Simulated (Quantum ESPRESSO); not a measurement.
# N K-edge XANES of SrHfN2 (R-3m)

What does one-electron theory with a core hole give for the N K edge of SrHfN2 (R-3m)?

Method: X-ray absorption near-edge structure, plane-wave PAW LDA, one-electron final states by a Lanczos continued fraction, without spin-orbit coupling, in Quantum ESPRESSO 7.5.

## Step 1: Set-up

It takes space group R-3m (No. 166, trigonal). Conventional cell: a = 3.357 Å, b = 3.357 Å, c = 17.766 Å, α = 90.00°, β = 90.00°, γ = 120.00°. Nearest to Hf lie 6 N at 2.26 Å. Nearest to Sr lie 6 N at 2.64 Å. Nearest to N lie 3 Hf at 2.26 Å and 3 Sr at 2.64 Å. Farther neighbours and most contacts between anions are not listed.

Coordinates:

```cif
data_structure
_symmetry_space_group_name_H-M 'P 1'
_symmetry_Int_Tables_number 1
_cell_length_a 6.2311
_cell_length_b 6.2311
_cell_length_c 6.2311
_cell_angle_alpha 31.252
_cell_angle_beta 31.252
_cell_angle_gamma 31.252
_cell_volume 57.79
loop_
_atom_site_label
_atom_site_type_symbol
_atom_site_fract_x
_atom_site_fract_y
_atom_site_fract_z
_atom_site_occupancy
Hf1 Hf 0.50000 0.50000 0.50000 1
Sr2 Sr 0.00000 0.00000 0.00000 1
N3 N 0.76737 0.76737 0.76737 1
N4 N 0.23263 0.23263 0.23263 1
```

## Step 2: Ground state of the crystal

The ground state comes first: it tells whether the system has a gap, which decides how the excited electron is treated.

The input, scf.in:

```
&control
   calculation='scf', prefix='x', pseudo_dir='../pp', outdir='tmp', tprnfor=.true.
/
&system
   ibrav=0, nat=4, ntyp=4, nbnd=20
   ecutwfc=46, ecutrho=370
   occupations='smearing', smearing='mv', degauss=0.015
/
&electrons
   conv_thr=4.0e-08, electron_maxstep=120
   mixing_beta=0.5
/
ATOMIC_SPECIES
Hf 1.0 Hf.lda-spn-kjpaw.UPF
Sr 1.0 Sr.lda-spn-kjpaw.UPF
N3 1.0 N.lda-n-kjpaw.UPF
N 1.0 N.lda-n-kjpaw.UPF
CELL_PARAMETERS angstrom
  1.67836311 0.96900339 5.92202800
  -1.67836311 0.96900339 5.92202800
  0.00000000 -1.93800678 5.92202800
ATOMIC_POSITIONS crystal
Hf   0.50000000 0.50000000 0.50000000
Sr   0.00000000 0.00000000 0.00000000
N3   0.76736800 0.76736800 0.76736800
N    0.23263200 0.23263200 0.23263200
K_POINTS automatic
9 9 9 0 0 0
```

The input, Hf.lda-spn-kjpaw.ld1.in:

```
&input
   title='Hf', zed=72., rel=1, iswitch=3, dft='PZ',
   config='[Xe] 4f14 6s2 6p0 5d2'
/
&inputp
   file_pseudopw='Hf.lda-spn-kjpaw.UPF', author='',
   lpaw=.true.,
   pseudotype=3,
   lloc=-1,
   rcloc=1.7,
   which_augfun='PSQ',
   rmatch_augfun_nc=.true.,
   nlcc=.true.,
   new_core_ps=.true.,
   rcore=1.2,
   tm=.true.,
   lgipaw_reconstruction=.true., use_paw_as_gipaw=.true.
/
6
5S  1  0  2.00  0.00  1.00  1.30  0.0
6S  2  0  2.00  0.00  1.00  1.30  0.0
5P  2  1  6.00  0.00  1.10  1.30  0.0
6P  3  1  0.00 -2.20  1.10  1.30  0.0
5D  3  2  2.00  0.00  1.50  1.60  0.0
5D  3  2  0.00  0.05  1.50  1.60  0.0
```

The input, Sr.lda-spn-kjpaw.ld1.in:

```
&input
   title='Sr', zed=38., rel=1, iswitch=3, dft='PZ',
   config='[Kr] 5s2 5p0 4d-1'
/
&inputp
   file_pseudopw='Sr.lda-spn-kjpaw.UPF', author='',
   lpaw=.true.,
   pseudotype=3,
   lloc=-1,
   rcloc=1.9,
   which_augfun='PSQ',
   rmatch_augfun_nc=.true.,
   nlcc=.true.,
   new_core_ps=.true.,
   rcore=1.2,
   tm=.true.,
   lgipaw_reconstruction=.true., use_paw_as_gipaw=.true.
/
6
4S  1  0  2.00  0.00  1.30  1.50  0.0
5S  2  0  2.00  0.00  1.30  1.50  0.0
4P  2  1  6.00  0.00  1.40  1.60  0.0
5P  3  1  0.00  0.00  1.40  1.60  0.0
4D  3  2  0.00  0.05  1.20  1.70  0.0
4D  3  2  0.00  1.00  1.20  1.70  0.0
```

The input, N.lda-n-kjpaw.ld1.in:

```
&input
   title='N', zed=7., rel=1, iswitch=3, dft='PZ',
   config='[He] 2s2 2p3'
/
&inputp
   file_pseudopw='N.lda-n-kjpaw.UPF', author='',
   lpaw=.true.,
   pseudotype=3,
   lloc=-1,
   rcloc=1.2,
   which_augfun='PSQ',
   rmatch_augfun_nc=.true.,
   nlcc=.true.,
   new_core_ps=.true.,
   rcore=0.7,
   tm=.true.,
   lgipaw_reconstruction=.true., use_paw_as_gipaw=.true.
/
4
2S  1  0  2.00  0.00  1.00  1.30  0.0
2S  1  0  0.00  2.00  1.00  1.30  0.0
2P  2  1  3.00  0.00  0.90  1.35  0.0
2P  2  1  0.00  0.05  0.90  1.35  0.0
```

On the command line:

```bash
OMP_NUM_THREADS=1 mpirun --oversubscribe --bind-to none -np 4 pw.x -nk 4 -in scf.in > scf.out
```

Output:

```text
     [... banner and references ...]
using ibrav=0 with symmetry is DISCOURAGED, use correct ibrav instead

     G-vector sticks info
     --------------------

     Using Slab Decomposition

     bravais-lattice index     =            0
     lattice parameter (alat)  =      11.7750  a.u.
     unit-cell volume          =     389.9685 (a.u.)^3
     number of atoms/cell      =            4
     number of atomic types    =            4
     number of electrons       =        32.00
     number of Kohn-Sham states=           20
     kinetic-energy cutoff     =      46.0000  Ry
     charge density cutoff     =     370.0000  Ry
     scf convergence threshold =      4.0E-08
     mixing beta               =       0.5000
     number of iterations used =            8  plain     mixing
     Exchange-correlation= SLA  PZ   NOGX NOGC
                           (   1   1   0   0   0   0   0)

     celldm(1)=  11.775024  celldm(2)=   0.000000  celldm(3)=   0.000000
     celldm(4)=   0.000000  celldm(5)=   0.000000  celldm(6)=   0.000000

     crystal axes: (cart. coord. in units of alat)
               a(1) = (   0.269354   0.155511   0.950402 )
               a(2) = (  -0.269354   0.155511   0.950402 )
               a(3) = (   0.000000  -0.311023   0.950402 )

     reciprocal axes: (cart. coord. in units 2 pi/alat)
               b(1) = (  1.856295  1.071732  0.350729 )
               b(2) = ( -1.856295  1.071732  0.350729 )
               b(3) = (  0.000000 -2.143465  0.350729 )

     PseudoPot. #1 for Hf:     Pseudo is Projector augmented-wave + core cor, Zval = 12.0

     PseudoPot. #2 for Sr:     Pseudo is Projector augmented-wave + core cor, Zval = 10.0

     ../pp/N.lda-n-kjpaw.UPF
     Pseudo is Projector augmented-wave + core cor, Zval =  5.0
     Shape of augmentation charge: PSQ
     Using radial grid of 1085 points,  4 beta functions with:
                l(1) =   0
                l(2) =   0
                l(3) =   1
                l(4) =   1
     Q(r) pseudized with 0 coefficients

     ../pp/N.lda-n-kjpaw.UPF
     Pseudo is Projector augmented-wave + core cor, Zval =  5.0
     Shape of augmentation charge: PSQ
     Using radial grid of 1085 points,  4 beta functions with:
                l(1) =   0
                l(2) =   0
                l(3) =   1
                l(4) =   1
     Q(r) pseudized with 0 coefficients

     atomic species   valence    mass     pseudopotential
     Hf               12.00     1.00000     Hf( 1.00)
     Sr               10.00     1.00000     Sr( 1.00)
     N3                5.00     1.00000     N ( 1.00)
     N                 5.00     1.00000     N ( 1.00)

      6 Sym. Ops. (no inversion) found

   Cartesian axes

     site n.     atom                  positions (alat units)
         1        Hf     tau(   1) = (   0.0000000   0.0000000   1.4256036  )
         2        Sr     tau(   2) = (   0.0000000   0.0000000   0.0000000  )
         3        N3     tau(   3) = (   0.0000000  -0.0000000   2.1879252  )
         4        N      tau(   4) = (  -0.0000000   0.0000000   0.6632820  )

     number of k points=    85  Marzari-Vanderbilt smearing, width (Ry)=  0.0150
                       cart. coord. in units 2pi/alat
        k(    1) = (   0.0000000   0.0000000   0.0000000), wk =   0.0027435
        k(    2) = (   0.0000000  -0.2381628   0.0389698), wk =   0.0164609
        k(    3) = (   0.0000000  -0.4763255   0.0779397), wk =   0.0164609
        k(    4) = (   0.0000000  -0.7144883   0.1169095), wk =   0.0164609
        k(    5) = (   0.0000000  -0.9526511   0.1558794), wk =   0.0164609
[...]
k(   83) = (   1.4437850   0.8335697  -0.1948492), wk =   0.0164609
        k(   84) = (  -0.0000000   0.0000000   0.4676382), wk =   0.0054870
        k(   85) = (  -0.0000000   1.9053021   0.1558794), wk =   0.0164609

     Dense  grid:    46869 G-vectors     FFT dimensions: (  75,  75,  75)

[...]
k =-0.2063-0.3572 0.1169 (  2055 PWs)   bands (ev):

[...]
k =-0.2063-0.5954 0.1559 (  2052 PWs)   bands (ev):

[...]
k =-0.2063-0.8336 0.1948 (  2048 PWs)   bands (ev):

[...]
k =-0.2063 1.0717-0.1169 (  2059 PWs)   bands (ev):

[...]
k =-0.2063 0.8336-0.0779 (  2064 PWs)   bands (ev):

[...]
k =-0.2063 0.5954-0.0390 (  2056 PWs)   bands (ev):

[...]
k =-0.2063 0.3572-0.0000 (  2061 PWs)   bands (ev):

[...]
k =-0.4125-0.2382 0.1559 (  2062 PWs)   bands (ev):

[...]
k =-0.4125 1.1908-0.0779 (  2058 PWs)   bands (ev):

[...]
k =-0.0000 0.0000 0.1169 (  2031 PWs)   bands (ev):

[...]
k =-0.0000 0.4763 0.0390 (  2060 PWs)   bands (ev):

[...]
k =-0.2063 1.0717-0.0000 (  2061 PWs)   bands (ev):

[...]
k =-0.2063 0.8336 0.0390 (  2063 PWs)   bands (ev):

[...]
k =-0.2063 0.5954 0.0779 (  2059 PWs)   bands (ev):

[...]
k =-0.4125 1.4290-0.0000 (  2052 PWs)   bands (ev):

[...]
k =-0.4125 1.1908 0.0390 (  2053 PWs)   bands (ev):

[...]
k = 1.0313 0.5954-0.2728 (  2060 PWs)   bands (ev):

[...]
k = 1.0313 0.3572-0.2338 (  2058 PWs)   bands (ev):

[...]
k = 1.0313 0.1191-0.1948 (  2061 PWs)   bands (ev):

[...]
k = 0.8250 0.4763-0.1948 (  2066 PWs)   bands (ev):

[...]
k = 0.8250 0.2382-0.1559 (  2063 PWs)   bands (ev):

[...]
k = 0.6188 0.3572-0.1169 (  2065 PWs)   bands (ev):

[...]
k =-0.0000 1.4290-0.0000 (  2055 PWs)   bands (ev):

[...]
k =-0.4125-0.2382 0.3897 (  2051 PWs)   bands (ev):

[...]
k = 1.2375 0.7145-0.2338 (  2064 PWs)   bands (ev):

[...]
k = 1.2375 0.4763-0.1948 (  2060 PWs)   bands (ev):

[...]
k = 1.0313 0.5954-0.1559 (  2057 PWs)   bands (ev):

[...]
k =-0.0000-0.2382 0.3897 (  2039 PWs)   bands (ev):

[...]
k =-0.2063-0.1191 0.4287 (  2041 PWs)   bands (ev):

[...]
k =-0.2063 1.5481 0.1559 (  2047 PWs)   bands (ev):

[...]
k = 1.4438 0.8336-0.1948 (  2051 PWs)   bands (ev):

[...]
13.5241  15.7440  16.1740  16.7625

          k =-0.0000 0.0000 0.4676 (  2052 PWs)   bands (ev):

[...]
-0.6620   0.1444   8.5282   9.2733   9.2733   9.9802  11.4881  11.4881
    14.8639  15.3038  15.3038  15.4575

          k =-0.0000 1.9053 0.1559 (  2043 PWs)   bands (ev):

   -49.1599 -21.7728 -17.9111 -17.6587 -17.6157  -4.4607  -3.5323  -3.3405
    -0.5305   0.1198   8.5743   8.8193   9.3471  10.5822  11.0284  11.3671
    14.3615  15.4615  15.5790  16.1086

     the Fermi energy is    12.0769 ev

     WARNING: integrated charge=    32.00389644, expected=    32.00000000

!    total energy              =    -986.36933263 Ry
     total all-electron energy =    -36708.798184 Ry
     estimated scf accuracy    <          6.7E-09 Ry
     smearing contrib. (-TS)   =       0.00013332 Ry
     internal energy E=F+TS    =    -986.36946594 Ry

     The total energy is F=E-TS. E is the sum of the following terms:
     one-electron contribution =     -22.51236469 Ry
     hartree contribution      =      30.71666367 Ry
     xc contribution           =     -71.07971561 Ry
     ewald contribution        =    -168.23489586 Ry
     one-center paw contrib.   =    -755.25915345 Ry

     convergence has been achieved in  11 iterations

     Forces acting on atoms (cartesian axes, Ry/au):

     atom    1 type  1   force =    -0.00000000   -0.00000000   -0.00001312
     atom    2 type  2   force =     0.00000000    0.00000000    0.00001747
     atom    3 type  3   force =    -0.00000000   -0.00000000    0.01560710
     atom    4 type  4   force =    -0.00000000    0.00000000   -0.01561144

     Total force =     0.022075     Total SCF correction =     0.000207

     XML data file, charge density, pseudopotentials, collected wavefunctions

=------------------------------------------------------------------------------=
   JOB DONE.
=------------------------------------------------------------------------------=
```

The job ended after 48 s (4 MPI ranks of Arm Neoverse V2, shared host; peak memory 0.14 GiB).

Absorbing atoms carry a label of their own (element plus a letter or digit), as the spectrum program needs them as separate species.

On this mesh the highest filled and lowest empty levels lie 0.35 eV apart, but the smearing tails reach them, so the set-up went on as for a metal, with the excited electron kept in a neutral cell.

## Step 3: Spectrum without a core hole, N atom 3

Without a hole the spectrum is the empty density of states of the right symmetry on the absorber, weighted by matrix elements. It needs only the small cell and serves as the baseline.

The absorber has 3 Hf at 2.26 Å and 3 Sr at 2.64 Å (distorted octahedral, site symmetry 3m).

The input, xspectra.in:

```
&input_xspectra
   calculation='xanes_dipole', edge='K'
   prefix='x', outdir='tmp', xiabs=3, xe0=12.0769
   xonly_plot=.false., x_save_file='xanes.sav'
   xniter=3000, xcheck_conv=20, xerror=0.005
   xcoordcrys=.false., xepsilon(1)=1, xepsilon(2)=0, xepsilon(3)=0
/
&plot
   xnepoint=413, xemin=-10, xemax=45, terminator=.true., cut_occ_states=.true.
   xgamma=0.4
/
&pseudos
   filecore='../N.wfc'
/
&cut_occ
   cut_desmooth=0.1, cut_stepl=0.05, cut_stepu=0.05, cut_ierror=1e-5
/
10 10 10 0 0 0
```

On the command line:

```bash
OMP_NUM_THREADS=1 mpirun --oversubscribe --bind-to none -np 4 xspectra.x -nk 4 -in xspectra.in > xspectra.out
```

Output:

```text
     [... banner and references ...]
Reading input_file

     calculation: xanes_dipole

     xepsilon  [cartesian coordinates]:   1.000000   0.000000   0.000000

     xonly_plot: FALSE
        => complete calculation: Lanczos + spectrum plot

     filecore (core-wavefunction file): ../N.wfc

     main plot parameters:
        cut_occ_states: TRUE
        gamma_mode:  constant
        -> using xgamma [eV]:  0.40
        xemin [eV]: -10.00
        xemax [eV]:  45.00
        xnepoint:  413
        xe0 [eV]:  12.076900 (energy zero read in input file)

[...]
Results of STEP 1 successfully written in x_save_file
     x_save_file name:
     ->  xanes.sav
     x_save_file version:  2

     ... End STEP 1 ...

     ... Begin STEP 2 ...

     The spectrum is calculated using the following parameters:
        xe0 [eV]:   12.0769
        the occupied states are elimintate from the spectrum
        xemin [eV]: -10.00
        xemax [eV]:  45.00
        xnepoint:  413
        constant broadening parameter [eV]:    0.400
        Core level energy [eV]:  -409.9
         (from electron binding energy of neutral atoms in X-ray data booklet)

     Cross-section successfully written in xanes.dat

     ... End STEP 2 ...

                                END JOB XSpectra
```

It took 9.6 min on 4 MPI ranks; peak memory 0.15 GiB; 38 min of CPU time.

The N K spectrum, N atom 3, no core hole (energy from the lowest empty level; intensity scaled to a mean of 1 over the first 20 eV; the points at xe0, where the cut of filled states can leave a spike, are interpolated; polarised curves are means over the symmetry-equivalent atoms):

```
E (eV)  isotropic  ε ⊥ c  ε ∥ c
  -2.0       0.04   0.04   0.04
  -1.5       0.04   0.04   0.05
  -1.0       0.05   0.05   0.06
  -0.5       0.08   0.07   0.09
   0.0       0.12   0.10   0.15
   0.5       0.20   0.17   0.25
   1.0       0.30   0.27   0.38
   1.5       0.43   0.39   0.52
   2.0       0.56   0.50   0.68
   2.5       0.67   0.61   0.79
   3.0       0.80   0.74   0.92
   3.5       1.05   1.02   1.09
   4.0       1.25   1.30   1.15
   4.5       1.40   1.48   1.24
   5.0       1.24   1.29   1.14
   5.5       0.93   0.88   1.04
   6.0       0.89   0.79   1.11
   6.5       1.01   0.94   1.14
   7.0       1.22   1.20   1.28
   7.5       1.36   1.41   1.28
   8.0       1.42   1.48   1.28
   8.5       1.58   1.64   1.46
   9.0       1.86   1.83   1.92
   9.5       2.20   2.12   2.36
  10.0       1.98   2.13   1.70
  10.5       1.74   1.89   1.43
  11.0       1.65   1.75   1.44
  11.5       1.82   1.93   1.62
  12.0       1.77   1.83   1.64
  12.5       1.30   1.28   1.33
  13.0       0.97   0.98   0.94
  13.5       0.79   0.79   0.78
  14.0       0.72   0.73   0.71
  14.5       0.65   0.68   0.61
  15.0       0.69   0.71   0.65
  15.5       0.79   0.71   0.93
  16.0       0.85   0.78   1.00
  16.5       0.79   0.79   0.79
  17.0       0.58   0.52   0.72
  17.5       0.44   0.35   0.63
  18.0       0.41   0.31   0.60
  18.5       0.42   0.33   0.60
  19.0       0.44   0.35   0.61
  19.5       0.51   0.43   0.66
  20.0       0.55   0.51   0.63
  20.5       0.57   0.56   0.57
  21.0       0.58   0.59   0.55
  21.5       0.62   0.64   0.57
  22.0       0.66   0.66   0.64
  22.5       0.73   0.66   0.86
  23.0       0.76   0.70   0.86
  23.5       0.70   0.71   0.68
  24.0       0.63   0.66   0.56
  24.5       0.59   0.62   0.51
  25.0       0.61   0.63   0.57
  25.5       0.71   0.73   0.66
  26.0       0.79   0.81   0.74
  26.5       0.79   0.85   0.66
  27.0       0.85   0.96   0.62
  27.5       1.04   1.22   0.69
  28.0       1.44   1.73   0.87
  28.5       1.29   1.46   0.95
  29.0       1.04   1.07   0.98
  29.5       0.95   0.92   1.01
  30.0       0.80   0.77   0.87
  30.5       0.73   0.70   0.80
  31.0       0.69   0.68   0.72
  31.5       0.63   0.61   0.67
  32.0       0.60   0.57   0.67
```

Main maxima below 24 eV (height): 4.5 eV (1.41), 9.6 eV (2.23), 11.7 eV (1.87), 15.8 eV (0.86) and 22.8 eV (0.77). A K edge sees empty p states; the first features are N p mixed into the empty d states of the Hf neighbours, and the broad ones above probably into the cations' higher empty bands.

## Step 4: Another broadening

The final state's lifetime shortens with energy, so measured features broaden above the edge; the saved Lanczos coefficients are redrawn with a width that grows.

The input, xspectra_plot.in:

```
&input_xspectra
   calculation='xanes_dipole', edge='K'
   prefix='x', outdir='tmp', xiabs=3, xe0=12.0769
   xonly_plot=.true., x_save_file='xanes.sav'
   xniter=3000, xcheck_conv=20, xerror=0.005
   xcoordcrys=.false., xepsilon(1)=1, xepsilon(2)=0, xepsilon(3)=0
/
&plot
   xnepoint=413, xemin=-10, xemax=45, terminator=.true., cut_occ_states=.true.
   gamma_mode='variable', gamma_energy(1)=4, gamma_energy(2)=25, gamma_value(1)=0.3, gamma_value(2)=2.5
/
&pseudos
   filecore='../N.wfc'
/
&cut_occ
   cut_desmooth=0.1, cut_stepl=0.05, cut_stepu=0.05, cut_ierror=1e-5
/
10 10 10 0 0 0
```

On the command line:

```bash
OMP_NUM_THREADS=1 xspectra.x -in xspectra_plot.in > xspectra_plot.out
```

Output:

```text
     [... banner and references ...]
Reading input_file
     -------------------------------------------------------------------------

     calculation: xanes_dipole

     xonly_plot: TRUE
        => only the spectrum plot

     main plot parameters:
        cut_occ_states: TRUE
        gamma_mode:  variable
        -> first, constant up to point ( 4.00, 0.30) [eV]
        -> then, linear up to point (25.00, 2.50) [eV]
        -> finally, constant up to xemax
        xemin [eV]: -10.00
        xemax [eV]:  45.00
        xnepoint:  413
[...]
xemin [eV]: -10.00
        xemax [eV]:  45.00
        xnepoint:  413
        energy-dependent broadening parameter:
         -> first, constant up to point ( 4.00, 0.30) [eV]
         -> then, linear up to point (25.00, 2.50) [eV]
         -> finally, constant up to xemax
        Core level energy [eV]:  -409.9
         (from electron binding energy of neutral atoms in X-ray data booklet)

     Cross-section successfully written in xanes.dat

     -------------------------------------------------------------------------
                                END JOB XSpectra
     -------------------------------------------------------------------------
[key lines of the parts left out:]
Fermi level [eV]:  12.4111
```

Wall time 20 s (1 MPI rank); peak memory 0.1 GiB.

With a Lorentzian half width 0.3 eV up to 4 eV, rising linearly to 2.5 eV at 25 eV, the maxima are 4.5 eV (1.45) and 9.6 eV (1.81).

(Part 1 of 4 ends here.)

[Banner, clock and machine lines of the logs are left out without a mark of their own.]

[Logs are printed without paths, hosts, clocks, repeated set-up lines and the standing remarks that a program may print on its own settings, such as how far it seeks lower states.]

[Hosts, paths, dates, database ids (printed as entryN), source tags and the programs' standing remarks are cut or masked in the printed files.]

[Lists of maxima count a maximum above −3 eV only where it reaches 4 % of the highest in the window and stands out from its surroundings by 2 % of it (1.5 % where it reaches 55 %); shoulders and weaker maxima are passed over, and of the rest the first, up to two pre-edge ones and the few strongest are named.]
